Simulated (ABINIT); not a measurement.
## A GW chain in ABINIT: NaH (Fm-3m)

Aim: the G0W0 gap of NaH (Fm-3m) on PBE, step by step.

Calculated with ABINIT 10.8.3; PBE and many-body steps on it, plane waves.

Report form: the programs' logs are mostly left out.

## (1) Set-up

Symmetry: Fm-3m, No. 225, cubic system. The conventional cell has a = 4.773 Å, b = 4.773 Å, c = 4.773 Å, α = 90.00°, β = 90.00°, γ = 90.00°. Nearest to Na lie 6 H at 2.39 Å. H has 6 Na at 2.39 Å nearest. Farther neighbours are not listed.

The cell and positions are those that the Materials Project relaxed with its own functionals (PBE, PBE+U or r2SCAN), kept fixed.

## (2) Ground state

This step: ABINIT 10.8.3; DFT, PBE, plane waves, norm-conserving pseudopotentials.

The ground-state density comes first.

run.abi reads:

```
acell 3*1.0 Angstrom
rprim 
  -0.000000000000 2.386421665200 2.386421665200
  2.386421665200 -0.000000000000 2.386421665200
  2.386421665200 2.386421665200 -0.000000000000
ntypat 2
znucl 11 1
natom 2
typat 1 2
xred 
  0.000000000000 0.000000000000 0.000000000000
  0.500000000000 0.500000000000 0.500000000000
pp_dirpath "pseudos"
pseudos "Na.upf, H.upf"
ecut 38
ngkpt 8 8 8
nshiftk 1
shiftk 0 0 0
kptopt 1
chksymbreak 0
nband 10
occopt 1
tolvrs 1e-10
nstep 60
prtwf 0
optforces 0
optstress 0
indata_prefix "in"
outdata_prefix "out"
tmpdata_prefix "tmp"
```

Launch:

```
$ OMP_NUM_THREADS=1 mpirun -n 4 abinit run.abi > log
```

It took 6.3 s on 4 MPI ranks of Intel Xeon Platinum 8488C (Sapphire Rapids), shared host; peak memory 0.3 GiB; 24 s of CPU time.

Numbers from this step:

| Item | Value |
| --- | --- |
| total energy | -1260.1953 eV |
| gap | 3.829 eV |
| k of the valence top | -0.25, 0.5, 0.25 |
| k of the conduction bottom | 0.5, 0, 0 |
| least direct gap | 4.708 eV |

The gap is indirect, with the least direct gap 0.88 eV higher.

## (3) Bands along the symmetry lines

The cheap functional maps the bands first; the places of the edges decide which points the dearer methods must see.

run.abi reads:

```
acell 3*1.0 Angstrom
rprim 
  -0.000000000000 2.386421665200 2.386421665200
  2.386421665200 -0.000000000000 2.386421665200
  2.386421665200 2.386421665200 -0.000000000000
ntypat 2
znucl 11 1
natom 2
typat 1 2
xred 
  0.000000000000 0.000000000000 0.000000000000
  0.500000000000 0.500000000000 0.500000000000
pp_dirpath "pseudos"
pseudos "Na.upf, H.upf"
ecut 38
iscf -2
irdden 1
kptopt 0
nkpt 50
kpt 
  0.00000000 0.00000000 0.00000000
  0.06250000 0.00000000 0.06250000
  0.12500000 0.00000000 0.12500000
  0.18750000 0.00000000 0.18750000
  0.25000000 0.00000000 0.25000000
  0.31250000 0.00000000 0.31250000
  0.37500000 0.00000000 0.37500000
  0.43750000 0.00000000 0.43750000
  0.50000000 0.00000000 0.50000000
  0.51562500 0.03125000 0.51562500
  0.53125000 0.06250000 0.53125000
  0.54687500 0.09375000 0.54687500
  0.56250000 0.12500000 0.56250000
  0.57812500 0.15625000 0.57812500
  0.59375000 0.18750000 0.59375000
  0.60937500 0.21875000 0.60937500
  0.62500000 0.25000000 0.62500000
  0.37500000 0.37500000 0.75000000
  0.32812500 0.32812500 0.65625000
  0.28125000 0.28125000 0.56250000
  0.23437500 0.23437500 0.46875000
  0.18750000 0.18750000 0.37500000
  0.14062500 0.14062500 0.28125000
  0.09375000 0.09375000 0.18750000
  0.04687500 0.04687500 0.09375000
  0.00000000 0.00000000 0.00000000
  0.06250000 0.06250000 0.06250000
  0.12500000 0.12500000 0.12500000
  0.18750000 0.18750000 0.18750000
  0.25000000 0.25000000 0.25000000
  0.31250000 0.31250000 0.31250000
  0.37500000 0.37500000 0.37500000
  0.43750000 0.43750000 0.43750000
  0.50000000 0.50000000 0.50000000
  0.50000000 0.46875000 0.53125000
  0.50000000 0.43750000 0.56250000
  0.50000000 0.40625000 0.59375000
  0.50000000 0.37500000 0.62500000
  0.50000000 0.34375000 0.65625000
  0.50000000 0.31250000 0.68750000
  0.50000000 0.28125000 0.71875000
  0.50000000 0.25000000 0.75000000
  0.50000000 0.21875000 0.71875000
  0.50000000 0.18750000 0.68750000
  0.50000000 0.15625000 0.65625000
  0.50000000 0.12500000 0.62500000
  0.50000000 0.09375000 0.59375000
  0.50000000 0.06250000 0.56250000
  0.50000000 0.03125000 0.53125000
  0.50000000 0.00000000 0.50000000
istwfk *1
nband 12
nbdbuf 2
tolwfr 1e-08
nstep 40
prtwf 0
prtvol 0
indata_prefix "in"
outdata_prefix "out"
tmpdata_prefix "tmp"
```

Elapsed: 5.2 s, on 4 MPI ranks; peak memory 0.29 GiB; 20 s of CPU time.

This step gave:

```
gap                        : 3.829 eV
k of the valence top       : 0.5, 0.25, 0.75
k of the conduction bottom : 0.5, 0.5, 0.5
least direct gap           : 4.708 eV
```

The gap is 3.829 eV, as in the run before at this level.

Electronic bands along the path, in eV, zero at the top of the highest filled band; v1 is the highest filled band, c1 the lowest empty one:

| point | v4 | v3 | v2 | v1 | c1 | c2 | c3 | c4 |
| --- | --- | --- | --- | --- | --- | --- | --- | --- |
| Γ | -22.08 | -22.08 | -22.08 | -3.72 | 10.75 | 15.95 | 15.95 | 15.95 |
| halfway | -22.12 | -22.09 | -22.09 | -2.34 | 7.67 | 11.84 | 12.22 | 12.22 |
| X | -22.17 | -22.11 | -22.11 | -0.18 | 4.71 | 10.21 | 10.91 | 10.91 |
| halfway | -22.16 | -22.12 | -22.11 | -0.14 | 4.89 | 8.29 | 11.06 | 11.50 |
| U | -22.15 | -22.13 | -22.10 | -0.12 | 5.42 | 6.49 | 11.51 | 12.12 |
| jump to K | -22.15 | -22.13 | -22.10 | -0.12 | 5.42 | 6.49 | 11.51 | 12.12 |
| halfway | -22.14 | -22.10 | -22.08 | -2.18 | 7.15 | 9.23 | 14.37 | 14.60 |
| Γ | -22.08 | -22.08 | -22.08 | -3.72 | 10.75 | 15.95 | 15.95 | 15.95 |
| halfway | -22.13 | -22.08 | -22.08 | -2.66 | 7.41 | 11.80 | 14.30 | 14.30 |
| L | -22.18 | -22.09 | -22.09 | -0.88 | 3.83 | 11.04 | 13.66 | 13.66 |
| halfway | -22.16 | -22.11 | -22.10 | -0.50 | 4.63 | 7.97 | 11.28 | 15.29 |
| W | -22.14 | -22.14 | -22.11 | 0.00 | 6.13 | 6.13 | 8.60 | 16.82 |
| halfway | -22.16 | -22.12 | -22.11 | -0.09 | 5.06 | 7.94 | 9.37 | 13.98 |
| X | -22.17 | -22.11 | -22.11 | -0.18 | 4.71 | 10.21 | 10.91 | 10.91 |

## (4) Empty states on the mesh, 4×4×4 mesh, 29 bands

The sums over transitions need many empty states on a uniform mesh; this step solves for them.

run.abi reads:

```
acell 3*1.0 Angstrom
rprim 
  -0.000000000000 2.386421665200 2.386421665200
  2.386421665200 -0.000000000000 2.386421665200
  2.386421665200 2.386421665200 -0.000000000000
ntypat 2
znucl 11 1
natom 2
typat 1 2
xred 
  0.000000000000 0.000000000000 0.000000000000
  0.500000000000 0.500000000000 0.500000000000
pp_dirpath "pseudos"
pseudos "Na.upf, H.upf"
ecut 38
ngkpt 4 4 4
nshiftk 1
shiftk 0 0 0
kptopt 1
chksymbreak 0
iscf -2
irdden 1
istwfk *1
nband 29
nbdbuf 4
tolwfr 1e-09
nstep 60
prtvol 0
indata_prefix "in"
outdata_prefix "out"
tmpdata_prefix "tmp"
```

Elapsed: 2.9 s, on 4 MPI ranks; peak memory 0.07 GiB.

This step gave:

| Quantity | Value |
| --- | --- |
| gap | 3.829 eV |
| k of the valence top | -0.25, 0.5, 0.25 |
| k of the conduction bottom | 0.5, 0, 0 |
| least direct gap | 4.708 eV |
| k points computed | 8 |
| lowest point of the top converged band, above the valence top | 38.21 eV |

On this mesh the gap is 3.829 eV.

## (5) Screening, 4×4×4 mesh, 25 bands, screening to 108.8 eV

The RPA dielectric matrix is built and inverted for each q.

This step: RPA screening on PBE, plane waves, norm-conserving pseudopotentials.

Edit run.abi of step 4 so:

```diff
@@ -20,10 +20,11 @@
 chksymbreak 0
-iscf -2
-irdden 1
 istwfk *1
-nband 29
-nbdbuf 4
-tolwfr 1e-09
-nstep 60
-prtvol 0
+occopt 1
+irdwfk 1
+optdriver 3
+nband 25
+ecuteps 4
+inclvkb 2
+awtr 1
+symchi 1
 indata_prefix "in"
```

The job ended after 2.9 s (4 MPI ranks; peak memory 0.1 GiB).

Numbers from this step:

```yaml
eps_infinity_with_local_fields_on_this_mesh_along_the_program_s_q_direction: 2.871
the_same_without_local_fields: 3.180
plasma_frequency: 22.52 eV
plane_waves_in_the_screening_matrix: 65
```

Local fields lower ε∞ by 10 %. On a Γ-centred mesh this coarse the value itself is usually too large, while a short band sum pulls it down.

## (6) Self-energy, 4×4×4 mesh, 25 bands, screening to 108.8 eV

The self-energy is evaluated for the states that the input lists, and the levels follow from it, in one-shot runs by the linearised quasiparticle equation.

This step: G0W0 on PBE, plane waves, norm-conserving pseudopotentials.

Edit run.abi of step 5 so:

```diff
@@ -23,8 +23,19 @@
 irdwfk 1
-optdriver 3
+optdriver 4
 nband 25
+gwcalctyp 0
+ecutsigx 38
+symsigma 1
+nkptgw 3
+kptgw 
+  -0.2500000000 0.5000000000 0.2500000000
+  0.5000000000 0.0000000000 0.0000000000
+  0.0000000000 0.0000000000 0.0000000000
+bdgw 
+  4 7
+  3 7
+  2 9
 ecuteps 4
-inclvkb 2
-awtr 1
-symchi 1
+irdscr 1
+ppmodel 1
 indata_prefix "in"
```

Elapsed: 2.9 s, on 4 MPI ranks; peak memory 0.13 GiB; 11 s of CPU time.

Numbers from this step:

```
G0W0 gap on the points computed              : 5.957 eV
starting gap on the mesh                     : 3.829 eV
k of the valence top                         : -0.25, 0.5, 0.25
k of the conduction bottom                   : 0.5, 0, 0
Z at the valence top                         : 0.773
Z at the conduction bottom                   : 0.829
least direct G0W0 gap on the computed points : 6.949 eV
```

The gap on the mesh goes from 3.83 eV to 5.96 eV, a correction of +2.13 eV.

Limits: finite bands, cutoff and mesh; coarse k mesh. v1 is the top filled band, c1 the lowest empty one. The levels before and after the correction (eV, zero at the valence-band top of each column):

|  | conduction bottom | valence top |
| --- | --- | --- |
| Kohn-Sham | 3.83 | 0.00 |
| G0W0 | 5.96 | 0.00 |

|  | level | energy (eV) |
| --- | --- | --- |
| Kohn-Sham | (-0.25 0.5 0.25) v2 | -22.113 |
| Kohn-Sham | (-0.25 0.5 0.25) v1 | 0.000 |
| Kohn-Sham | (-0.25 0.5 0.25) c1-c2 | 6.132 |
| Kohn-Sham | (0.5 0 0) v3-v2 | -22.087 |
| Kohn-Sham | (0.5 0 0) v1 | -0.879 |
| Kohn-Sham | (0.5 0 0) c1 | 3.829 |
| Kohn-Sham | (0.5 0 0) c2 | 11.040 |
| G0W0 | (-0.25 0.5 0.25) v2 | -26.087 |
| G0W0 | (-0.25 0.5 0.25) v1 | 0.000 |
| G0W0 | (-0.25 0.5 0.25) c1-c2 | 8.351 |
| G0W0 | (0.5 0 0) v3-v2 | -26.102 |
| G0W0 | (0.5 0 0) v1 | -0.992 |
| G0W0 | (0.5 0 0) c1 | 5.957 |
| G0W0 | (0.5 0 0) c2 | 13.359 |

## (7) Where the time went

Times are wall times on 4 MPI ranks of Intel Xeon Platinum 8488C (Sapphire Rapids), shared host, good to a factor of about two.

| step | time | share | memory (GiB) |
| --- | --- | --- | --- |
| ground state | 6.3 s | 31 % | 0.3 |
| bands along the symmetry lines | 5.2 s | 26 % | 0.29 |
| empty states on the mesh | 2.9 s | 14 % | 0.07 |
| screening | 2.9 s | 14 % | 0.1 |
| self-energy | 2.9 s | 14 % | 0.13 |

## (8) Results

| Item | Value |
| --- | --- |
| PBE gap | 3.83 eV, indirect |
| G0W0 gap on the mesh | 5.96 eV |
| GW settings | 4×4×4 mesh, 25 bands, screening to 108.8 eV, Godby-Needs plasmon pole |
| known limits | not at the basis limit; coarse k mesh |

What this shows: G0W0 moves the gap on the mesh from 3.83 eV to 5.96 eV (+2.13 eV), with Z of 0.77 and 0.83 at the edges. Local fields lower the RPA ε∞ on this mesh from 3.18 to 2.87; a Γ-centred mesh this coarse tends to raise both, most where the direct gap is narrow, while a short band sum lowers them. Only 3 of the mesh's irreducible points were corrected, so a valley elsewhere could overtake. Bands and cutoff are finite, so the gap is not at the basis limit. The miss can reach some tenths of an eV and take either sign; the mesh is an error of its own. In the G0W0 run levels were corrected at 3 k points alone, so a gap called «on the mesh» is the least over those, and an edge elsewhere would be missed. The 4×4×4 mesh is coarse for this cell, which bears on the long-range parts of exchange and screening.

[Paths, hosts, dates, memory and timing lines, banners, echoed tables and standing remarks are left out of the program output.]

[Logs are printed without paths, hosts, clocks, repeated set-up lines and the standing remarks that a program may print on its own settings, such as how far it seeks lower states.]

[Runs of the session that timed out or met a known fault of the program may be left out.]

[Hosts, paths, dates, database ids (printed as entryN), source tags and the programs' standing remarks are cut or masked in the printed files.]

[G0W0 gaps are taken among the corrected bands and points alone; a level outside them can change the order at an edge.]

[Where the unnamed code stands beside ABINIT at settings called matched, ABINIT's density can come from a denser mesh and the files from another edition; pairs whose starting gaps differed by over 0.03 eV were left out, so agreement reads better than it is.]
